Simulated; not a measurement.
Entries from a set of simulations; values are calculated unless marked as measured.

**LiEu4B3N6: parallel and opposed starts**

The structure is cubic, space group Im-3m (No. 229). The conventional cell has a = 7.425 Å, b = 7.425 Å, c = 7.425 Å, α = 90.00°, β = 90.00°, γ = 90.00°. Nearest to Li lie 6 N at 2.35 Å. Eu has 6 N at 2.67 Å and 6 B at 3.22 Å and 2 Li at 3.22 Å nearest. Nearest to B lie 2 N at 1.37 Å and 8 Eu at 3.22 Å. N has 1 B at 1.37 Å and 1 Li at 2.35 Å and 4 Eu at 2.67 Å nearest. Farther neighbours and most contacts between anions are not listed.

```yaml
method: LDA with U = 3.6 eV on Eu f; plane-wave spin-polarised DFT, collinear, default PAW files, self-consistent single point (and 2 further levels or steps)
program: unnamed code
settings_of_one_run: cutoff 420 eV, 4×4×4 k-mesh, Fermi-Dirac occupations, smearing width 0.1 eV, search for lower states off, start orbitals atoms
cost: 4 runs, 93 s in all on 4 threads of Arm Neoverse V1, shared host (the runs of this entry)
notes: In doubt: couplings from runs with rigid moments are approximate, which bears on exchange couplings and what follows from them. The run is spin-polarised, with a total moment of 27.99 μB a cell. The program’s warnings: filled band counts differ across k points. Functional: LDA with U = 3.6 eV on Eu f. The cell is a database entry; whether it is the phase that this substance takes at low temperature was not checked, so the results belong to this structure alone. The program’s own search for lower states was off in the run that this rests on. The 4f shell is half filled, so it carries no orbital moment to first order.
lowest_state_found: ferromagnetic (initial ferro ++++)
largest_site_moment_in_that_state: 6.75 μB
net_moment_a_cell_in_that_state: 28.0 μB
next_state: ferrimagnetic, 9.71 meV a magnetic atom higher
```

Of the runs that finished, the ferromagnetic state from the start «ferro ++++» lies lowest, with moments up to 6.75 μB, 9.7 meV a magnetic atom below the next, a ferrimagnetic state. The moments on Eu change by no more than 1 % between the orders, so they keep their size.

[Logs and program files are shortened in this print: banners, set-up blocks, solver, clock and traceback lines can be left out without a mark of their own.]

[Logs are printed without paths, hosts, clocks, repeated set-up lines and the standing remarks that a program may print on its own settings, such as how far it seeks lower states.]

[Hosts, paths, dates, database ids (printed as entryN), source tags and the programs' standing remarks are cut or masked in the printed files.]

[Where a cell is said to come from a database of computed structures, the database is the Materials Project.]
